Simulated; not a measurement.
**Charge state +1 of P_Si in SiC (F-43m)**

Aim: the structure, spin and electronic states of P_Si in SiC (F-43m) with charge +1. The model is a cell of 54 host atoms with 1 Si taken out and 1 P put in.

Method: plane-wave PAW DFT, r2SCAN; relaxation and single points of a defect supercell at fixed charge in a uniform background.

**1. The structure**

The cell holds 54 atoms: 26 Si, 27 C and 1 P. Cell: a = 9.242 Å, b = 9.242 Å, c = 9.242 Å, α = 60.0°, β = 60.0°, γ = 60.0°. It derives from SiC (space group F-43m). Nearest the centre at fractional (0.333, 0.667, 0.667): P35 at 0.00 Å, C30 at 1.89 Å, C34 at 1.89 Å, C36 at 1.89 Å, C18 at 1.89 Å, Si25 at 3.08 Å, Si23 at 3.08 Å, Si13 at 3.08 Å. The cell carries charge +1.

As a file:

```xyz
54
Lattice="0.0000 6.5349 6.5349 6.5349 0.0000 6.5349 6.5349 6.5349 0.0000" Properties=species:S:1:pos:R:3 pbc="T T T"
Si    0.0000    0.0000    0.0000
C     1.0891    1.0891    1.0891
Si    2.1783    2.1783    0.0000
C     3.2674    3.2674    1.0891
Si    4.3566    4.3566    0.0000
C     5.4457    5.4457    1.0891
Si    2.1783    0.0000    2.1783
C     3.2674    1.0891    3.2674
Si    4.3566    2.1783    2.1783
C     5.4457    3.2674    3.2674
Si    6.5349    4.3566    2.1783
C     7.6240    5.4457    3.2674
Si    4.3566    0.0000    4.3566
C     5.4457    1.0891    5.4457
Si    6.5349    2.1783    4.3566
C     7.6240    3.2674    5.4457
Si    8.7132    4.3566    4.3566
C     9.8023    5.4457    5.4457
Si    0.0000    2.1783    2.1783
C     1.0891    3.2674    3.2674
Si    2.1783    4.3566    2.1783
C     3.2674    5.4457    3.2674
Si    4.3566    6.5349    2.1783
C     5.4457    7.6240    3.2674
Si    2.1783    2.1783    4.3566
C     3.2674    3.2674    5.4457
Si    4.3566    4.3566    4.3566
C     5.4457    5.4457    5.4457
Si    6.5349    6.5349    4.3566
C     7.6240    7.6240    5.4457
Si    4.3566    2.1783    6.5349
C     5.4457    3.2674    7.6240
Si    6.5349    4.3566    6.5349
C     7.6240    5.4457    7.6240
P     8.7132    6.5349    6.5349
C     9.8023    7.6240    7.6240
Si    0.0000    4.3566    4.3566
C     1.0891    5.4457    5.4457
Si    2.1783    6.5349    4.3566
C     3.2674    7.6240    5.4457
Si    4.3566    8.7132    4.3566
C     5.4457    9.8023    5.4457
Si    2.1783    4.3566    6.5349
C     3.2674    5.4457    7.6240
Si    4.3566    6.5349    6.5349
C     5.4457    7.6240    7.6240
Si    6.5349    8.7132    6.5349
C     7.6240    9.8023    7.6240
Si    4.3566    4.3566    8.7132
C     5.4457    5.4457    9.8023
Si    6.5349    6.5349    8.7132
C     7.6240    7.6240    9.8023
Si    8.7132    8.7132    8.7132
C     9.8023    9.8023    9.8023
```

Known beforehand: the electronic dielectric constant, 7.06, and the static one, 10.43, computed on the host (DFPT, PBEsol, on the r2SCAN cell), and a cell off the functional's own equilibrium shifts the ionic part.

The cell's shortest repeat is 9.2 Å.

**2. Relaxation, r2SCAN**

Each atom starts 0.05 Å or so off its site in a random direction: a symmetric start keeps its symmetry, and would miss off-centre moves and Jahn–Teller distortions. Forces are taken on a 2×2×2 shifted mesh. The cell holds 1 electron fewer than the neutral one, with a uniform background that keeps it neutral on the whole.

qp1.relax/input.yaml reads:

```yaml
crystal:
  lattice:
    - [0.0, 2.17829624, 2.17829624]
    - [2.17829624, 0.0, 2.17829624]
    - [2.17829624, 2.17829624, 0.0]
  atoms:
    - { symbol: Si, position: [0.0, 0.0, 0.0] }
    - { symbol: C, position: [0.25, 0.25, 0.25] }
  supercell: [3, 3, 3]
  defects: [{ substitution: { at: 34, symbol: P } }]
total_charge: 1
basis:
  ecutwfc: 500
  xc_grid: 2
hamiltonian:
  xc: r2scan
  pseudopotentials: { kind: paw, paw: { folder: soft_1 } }
kpoints:
  mp_grid: { grid: [2, 2, 2], shift: [0.5, 0.5, 0.5] }
scf:
  occupations: { method: fixed }
  max_iter: 60
output:
  forces: true
  charged_corrections: { epsilon: 7.06, static_epsilon: 10.43 }
relax:
  f_tol: 0.02
  max_steps: 80
  random_displacement: { amplitude: 0.05, seed: 6996 }
checkpoint:
  write: "../qp1.relax.run"
  compress: false
  write_wavefunctions: true
  write_every: 100000
```

Started as:

```bash
$ dft run input.yaml --threads 4 --pin off --max-ram 7536MiB --backend cpu --events-out ev --progress --plain --runs-dir out
```

Numbers of over 12 decimals in the logs are rounded to 6 here.

What it wrote:

```text
[... repeated set-up lines and file paths are left out, and long positions are rounded to six places ...]
Engine: dft, aarch64-unknown-linux-gnu
Pseudopotentials: kind: paw
Pseudopotential: Si, paw, valence charge 4, recommended cutoff 500 eV (meta_gga), soft_1/Si.paw
Pseudopotential: C, paw, valence charge 4, recommended cutoff 500 eV (meta_gga), soft_1/C.paw
Pseudopotential: P, paw, valence charge 5, recommended cutoff 500 eV (meta_gga), soft_1/P.paw
Functional definition: r2SCAN
  parameter k0 = 0.174
  parameter k1 = 0.065
  parameter a1 = 4.9479
  exchange = r2scan_x(k0 = k0, k1 = k1, a1 = a1)
  correlation = r2scan_c
Crystal: 54 atoms, lattice volume = 558.142 Å³
Basis set: ecut = 500 eV, 14163 PW (Γ), exchange–correlation on 144×144×144 points (8 copies of the dense FFT grid, shifted against one another)
Bands: 162, of which v1, the nominal top of the filled ones, is band 108 counted from 1 (107 counted from 0)
Symmetry: 1 space group operations
k-points: 4 of 8 (time reversal used)
Non-local potential: Si, projectors of the file, l = 0: 2, l = 1: 2, l = 2: 1
Non-local potential: C, projectors of the file, l = 0: 2, l = 1: 2, l = 2: 1
Non-local potential: P, projectors of the file, l = 0: 2, l = 1: 2, l = 2: 1
PAW form: soft (Blöchl's): semilocal exchange-correlation on the pseudo side does not see the compensation charge
PAW frozen core: Si, regenerated for the run's functional (the file was generated under x = pbe(κ = 0.804, μ = 0.219515), c = pbe(β = 0.066725))
PAW frozen core: C, regenerated for the run's functional (the file was generated under x = pbe(κ = 0.804, μ = 0.219515), c = pbe(β = 0.066725))
PAW frozen core: P, regenerated for the run's functional (the file was generated under x = pbe(κ = 0.804, μ = 0.219515), c = pbe(β = 0.066725))
PAW one-centre angular grid: Si, 302 points (default); XC on 160 Gauss nodes
PAW one-centre angular grid: C, 302 points (default); XC on 219 of its mesh's 2255 points in the sphere
PAW one-centre angular grid: P, 302 points (default); XC on 160 Gauss nodes
Initial density: superposition of atomic densities (chi_scale 0.1, normalization cell, long waves kept (reshape's long-wave potential 0.06 eV rms))
Initial wavefunctions: pseudopotential atomic-orbital guess
Functional: x = r2scan, c = r2scan; τ floored in thin density (d = 2e-4 eV/Å³)
SCF iter   1: F=—  HF=-24225.768697 eV  |F-HF|=—  |Δ(HF+E_count)|=         —  Δρ=1.36e-1  dr2=1.30e2  dr2_τ=1.40e1  ethr=3.10e-3  ⟨swp⟩=5.0  Hψ=2271  notcnv=0  defer=204
preconditioner: auto → Resta (q_TF=auto, 2.329 Å⁻¹)  ε∞=3.9  [insulator: Δε(μ)=3.653 eV  Ē_g=13.611 eV  n_scr=112 (ndim 8)  ℏωp=23.1 eV  f_vac=0.000  ε∞_Penn≈3.9]
SCF iter   2: F=—  HF=-24192.815430 eV  |F-HF|=—  |Δ(HF+E_count)|=    3.30e1  Δρ=5.01e-2  dr2=1.34e1  dr2_τ=1.48e0  ethr=3.10e-3  ⟨swp⟩=4.0  Hψ=1566  notcnv=0  defer=200
SCF iter   3: F=—  HF=-24193.447292 eV  |F-HF|=—  |Δ(HF+E_count)|=   6.32e-1  Δρ=1.91e-2  dr2=1.35e0  dr2_τ=4.61e-2  ethr=3.10e-3  ⟨swp⟩=3.0  Hψ=1039  notcnv=0  defer=206
SCF iter   4: F=—  HF=-24193.703359 eV  |F-HF|=—  |Δ(HF+E_count)|=   2.56e-1  Δρ=1.75e-3  dr2=1.27e-2  dr2_τ=1.90e-3  ethr=6.27e-4  ⟨swp⟩=3.0  Hψ=898  notcnv=0  defer=206
SCF iter   5: F=—  HF=-24193.705103 eV  |F-HF|=—  |Δ(HF+E_count)|=   1.74e-3  Δρ=4.37e-4  dr2=9.38e-4  dr2_τ=8.63e-5  ethr=5.88e-6  ⟨swp⟩=3.0  Hψ=868  notcnv=0  defer=208
SCF iter   6: F=—  HF=-24193.705162 eV  |F-HF|=—  |Δ(HF+E_count)|=   5.93e-5  Δρ=1.15e-4  dr2=8.11e-5  dr2_τ=9.87e-6  ethr=4.34e-7  ⟨swp⟩=2.0  Hψ=980  notcnv=0  defer=208
SCF iter   7: F=-24193.705163 eV  HF=-24193.705164 eV  |F-HF|=1.51e-6  |Δ(HF+E_count)|=   1.58e-6  Δρ=3.56e-5  dr2=7.00e-6  dr2_τ=7.24e-7  ethr=4.63e-9  ⟨swp⟩=5.0  Hψ=2284  notcnv=0
SCF 1 converged in 7 iterations: F = -24193.705163 eV  dr2 = 7.00e-6
  greatest PAW one-centre occupation: 0.745 electrons in one spin orbital (limit 2), on the P atom at site 34 (counted from 0), in its partial waves of l = 0
relax step   1: F+E_penalty+E_count = -24193.70516251 eV  Δ(F+E_penalty+E_count) = +0.000e0 eV  max|allowed force component| = 2.153e0 eV/Å  Δτ_max = 0.0000 Å  (7 SCF iters, dr2 threshold 1.00e-5 eV, accepted)
[... the SCF cycles and remarks between the steps are left out from here to the last step ...]
relax step   2: F+E_penalty+E_count = -24195.29393984 eV  Δ(F+E_penalty+E_count) = -1.589e0 eV  max|allowed force component| = 1.009e0 eV/Å  Δτ_max = 0.0634 Å  (5 SCF iters, dr2 threshold 1.00e-4 eV, accepted)
relax step   3: F+E_penalty+E_count = -24195.90354616 eV  Δ(F+E_penalty+E_count) = -6.096e-1 eV  max|allowed force component| = 3.189e-2 eV/Å  Δτ_max = 0.0508 Å  (5 SCF iters, dr2 threshold 6.36e-5 eV, accepted)
relax step   4: F+E_penalty+E_count = -24195.90354813 eV  Δ(F+E_penalty+E_count) = -1.968e-6 eV  max|allowed force component| = 3.187e-2 eV/Å  Δτ_max = 0.0000 Å  (4 SCF iters, accepted)
SCF iter   1: F=—  HF=-24195.904288 eV  |F-HF|=—  |Δ(HF+E_count)|=         —  Δρ=2.33e-4  dr2=3.84e-4  dr2_τ=2.30e-4  ethr=2.11e-6  ⟨swp⟩=5.0  Hψ=1312  notcnv=0  defer=207
SCF iter   2: F=—  HF=-24195.904258 eV  |F-HF|=—  |Δ(HF+E_count)|=   3.00e-5  Δρ=1.09e-4  dr2=6.92e-5  dr2_τ=1.03e-6  ethr=1.78e-7  ⟨swp⟩=2.2  Hψ=1032  notcnv=0  defer=207
SCF iter   3: F=—  HF=-24195.904016 eV  |F-HF|=—  |Δ(HF+E_count)|=   2.42e-4  Δρ=2.07e-5  dr2=2.39e-6  dr2_τ=1.04e-7  ethr=3.21e-8  ⟨swp⟩=2.0  Hψ=864  notcnv=0  defer=198
SCF iter   4: F=—  HF=-24195.904016 eV  |F-HF|=—  |Δ(HF+E_count)|=   4.52e-7  Δρ=4.79e-6  dr2=1.10e-7  dr2_τ=6.79e-9  ethr=1.11e-9  ⟨swp⟩=2.0  Hψ=891  notcnv=0  defer=198
SCF iter   5: F=-24195.904016 eV  HF=-24195.904016 eV  |F-HF|=2.56e-9  |Δ(HF+E_count)|=   5.14e-8  Δρ=1.12e-6  dr2=7.24e-9  dr2_τ=9.85e-10  ethr=4.63e-11  ⟨swp⟩=4.0  Hψ=1852  notcnv=0
SCF 5 converged in 5 iterations: F = -24195.904016 eV  dr2 = 7.24e-9
relax step   5: F+E_penalty+E_count = -24195.90401620 eV  Δ(F+E_penalty+E_count) = -4.681e-4 eV  max|allowed force component| = 2.221e-3 eV/Å  Δτ_max = 0.0027 Å  (5 SCF iters, accepted)
NSCF: frozen V_eff on 4 k-points
the band table was solved once a step of the walk had ended and its energy, with any forces and stress, was formed, with the checks that follow a solve (3777 applications of the Hamiltonian). They found nothing against the state; [...]
iter 1 solved again at ethr=3.40e-12 eV; its pass at ethr=3.10e-3 eV (dr2=7.35e-9 eV) is discarded
SCF iter   1: F=—  HF=-24195.904016 eV  |F-HF|=—  |Δ(HF+E_count)|=         —  Δρ=1.12e-6  dr2=7.28e-9  dr2_τ=9.87e-10  ethr=3.40e-12  ⟨swp⟩=1.8  Hψ=2103  notcnv=0
SCF iter   2: F=-24195.904016 eV  HF=-24195.904016 eV  |F-HF|=4.51e-10  |Δ(HF+E_count)|=  4.73e-10  Δρ=4.86e-7  dr2=1.06e-9  dr2_τ=7.67e-11  ethr=3.37e-12  ⟨swp⟩=3.0  Hψ=1492  notcnv=0
SCF 6 converged in 2 iterations: F = -24195.904016 eV  dr2 = 1.06e-9
NSCF: frozen V_eff on 4 k-points
the band table was solved once a step of the walk had ended and its energy, with any forces and stress, was formed, with the checks that follow a solve (2444 applications of the Hamiltonian). They found nothing against the state; [...]
SCF converged after 2 iterations
Free energy (F): -24195.904016 eV
Harris-Foulkes:  -24195.904016 eV  (|F-HF|=4.51e-10)
Internal energy: -24195.904016 eV  (E = F + TS)
E sigma→0 (E₀):  -24195.904016 eV
Fermi energy:    9.289061 eV
--- Per-component energies (eV) ---
  E_band       = 681.272430
  E_kinetic    = 3619.202863
  E_local      = -2592.317922  (includes V_loc(G=0)·N_el)
  E_nonlocal   = 1191.174911
  E_hartree    = 875.848825
  E_xc         = -2742.464388
  E_vxc        = -3178.808570  (∫ρ·V_xc dr)
  E_paw        = -16783.947282  (= ΣΔE_a)
  E_vpaw       = -257.638924  (= ΣTr[D̂ρ^β])
  E_aug_tail   = 0.000377  (compensation charges beyond the density's cutoff)
  E_vtau       = 147.962134  (kinetic-family band-sum trace: ∫τ·v_τ [+ j·A + Jᵃ·Aᵃ] dr)
  E_ewald      = -7760.654403
  E_core_change = -2.746998  (= ΣΔE_core)
  E_smearing   = -0.000000  (= −TS)
  E_closure    = 0.000000  (closes the sum)
  E_deformation_potential = 18.063807  (in the stress; not in F)
  Σ components = -24195.904016   (vs F -24195.904016, Δ=0.00e0)
--- Forces (eV/Å), atoms counted from 1 ---
  atom   1  Si     0.00064757     0.00020328    -0.00007847
  atom   2  C     -0.00009366     0.00002758    -0.00006942
  [... 2 atoms left out ...]
  atom   5  Si     0.00145075    -0.00141383    -0.00090715
  [... 7 atoms left out ...]
  atom  13  Si     0.00160325    -0.00055705    -0.00165546
  [... 4 atoms left out ...]
  atom  18  C      0.00063592    -0.00078879    -0.00056008
  [... 4 atoms left out ...]
  atom  23  Si     0.00157419     0.00108025     0.00181991
  [... 6 atoms left out ...]
  atom  30  C      0.00021377    -0.00022576    -0.00001824
  atom  31  Si     0.00180399     0.00215243     0.00072952
  [... 2 atoms left out ...]
  atom  34  C     -0.00061613    -0.00078161     0.00041353
  atom  35  P     -0.00046313     0.00150534    -0.00044990
  atom  36  C     -0.00056298    -0.00069685    -0.00062514
  [... 16 atoms left out ...]
  atom  53  Si     0.00066116     0.00220914     0.00192608
  [... 1 atom left out ...]
  max |Σ_I F_I| component: 7.93e-3 eV/Å
--- Charged-cell corrections in eV (Makov–Payne, q = +1.000 e, ε = 10.430) ---
  F (periodic)     = -24195.904016  (uncorrected; the corrections below are reported, never added to it)
  E_corr1          = +0.242156  (monopole, q²α_M/2εL)
  F Makov-Payne    = -24195.661860  (F + E_corr1; no measured alignment; for a localised charge, not one spread in a band: unchecked)
  no potential alignment in this run, which stands beside a crystal: run the host's input off dft write-host-input, and read the two finished runs by dft place-levels (neither reads a slab, a wire or a sheet, whose cell leaves a vacuum)
--- Band table (eV) ---
  k-point 0: bands = ["-7.0303", "-5.9830", "-5.3148", "-4.8639", [... 154 left out ...] "17.8646", "17.8646", "18.3054", "18.3054"]
  k-point 1: bands = ["-6.8699", "-6.0536", "-5.6791", "-5.3176", [... 154 left out ...] "17.9149", "17.9730", "17.9892", "18.0347"]
  [... further k-points left out ...]
--- Relaxed structure (5 steps of the walk, 5 accepted, 0 SCFs on fresh bases) ---
  F+E_penalty+E_count = -24195.90401620 eV   max|allowed force component| = 2.221e-3 eV/Å
  atoms:
    - { symbol: Si, position: [-0.000956, 0.001213, 0.000838] }
    - { symbol: C, position: [0.082749, 0.084185, 0.083812] }
    [... 2 atoms left out ...]
    - { symbol: Si, position: [-2.157804133049823e-5, 0.003115, 0.665700] }
    [... 7 atoms left out ...]
    - { symbol: Si, position: [-2.178418550730088e-5, 0.666073, 0.002742] }
    [... 4 atoms left out ...]
    - { symbol: C, position: [0.090343, 0.748319, 0.747948] }
    [... 4 atoms left out ...]
    - { symbol: Si, position: [0.331339, 0.003143, 0.665698] }
    [... 6 atoms left out ...]
    - { symbol: C, position: [0.413589, 0.425071, 0.747949] }
    - { symbol: Si, position: [0.331338, 0.666073, 0.002769] }
    [... 2 atoms left out ...]
    - { symbol: C, position: [0.413587, 0.748320, 0.424705] }
    - { symbol: P, position: [0.332771, 0.667513, 0.667134] }
    - { symbol: C, position: [0.413599, 0.748336, 0.747962] }
    [... 16 atoms left out ...]
    - { symbol: Si, position: [0.668404, 0.666074, 0.665701] }
    [... 1 atom left out ...]
```

The job ended after 2 min (4 threads of Arm Neoverse V1, shared host; peak memory 2.7 GiB; 7.9 min of CPU time).

The steps of the relaxation:

| step | energy less that of the first step (eV) | largest force component (eV/Å) |
| --- | --- | --- |
| 1 | 0.0000 | 2.1528 |
| 2 | -1.5888 | 1.0087 |
| 3 | -2.1984 | 0.0319 |
| 4 | -2.1984 | 0.0319 |
| 5 | -2.1989 | 0.0022 |

The atoms that moved most (Å, from the sites as typed, ahead of the random displacement, the mean shift of all atoms taken out):

| atom | dx | dy | dz | length |
| --- | --- | --- | --- | --- |
| C34 | 0.033 | 0.033 | -0.033 | 0.057 |
| C18 | -0.033 | 0.033 | 0.033 | 0.057 |
| C30 | 0.033 | -0.033 | 0.033 | 0.057 |
| C36 | -0.033 | -0.033 | -0.033 | 0.057 |
| Si17 | -0.019 | -0.006 | -0.006 | 0.021 |
| Si29 | -0.006 | -0.019 | -0.006 | 0.021 |
| Si33 | -0.006 | -0.006 | -0.019 | 0.021 |
| Si23 | 0.006 | -0.019 | 0.006 | 0.020 |

The largest force component ends at 0.0022 eV/Å, within the tolerance of 0.02 eV/Å. The energy fell by 2.20 eV, counted from the randomly displaced start.

Neighbours of P35 at the end:

| atom | distance (Å) |
| --- | --- |
| C18 | 1.829 |
| C34 | 1.829 |
| C30 | 1.829 |
| C36 | 1.830 |
| Si23 | 3.089 |
| Si5 | 3.089 |
| Si21 | 3.089 |
| Si53 | 3.089 |
| Si51 | 3.089 |
| Si31 | 3.089 |
| Si13 | 3.089 |
| Si47 | 3.089 |
| Si25 | 3.089 |
| Si33 | 3.089 |
| Si17 | 3.089 |
| Si29 | 3.089 |

(Continued in part 2 of 2.)

[Logs are printed without paths, hosts, clocks, repeated set-up lines and the standing remarks that a program may print on its own settings, such as how far it seeks lower states.]

[Hosts, paths, dates, database ids (printed as entryN), source tags and the programs' standing remarks are cut or masked in the printed files.]

[A defect's name tells the site on which it was built; relaxed atoms can leave that site.]

[For some hosts the program warned that the k-mesh of the response run may be too coarse for force constants and the static dielectric constant; such warnings are not shown here.]
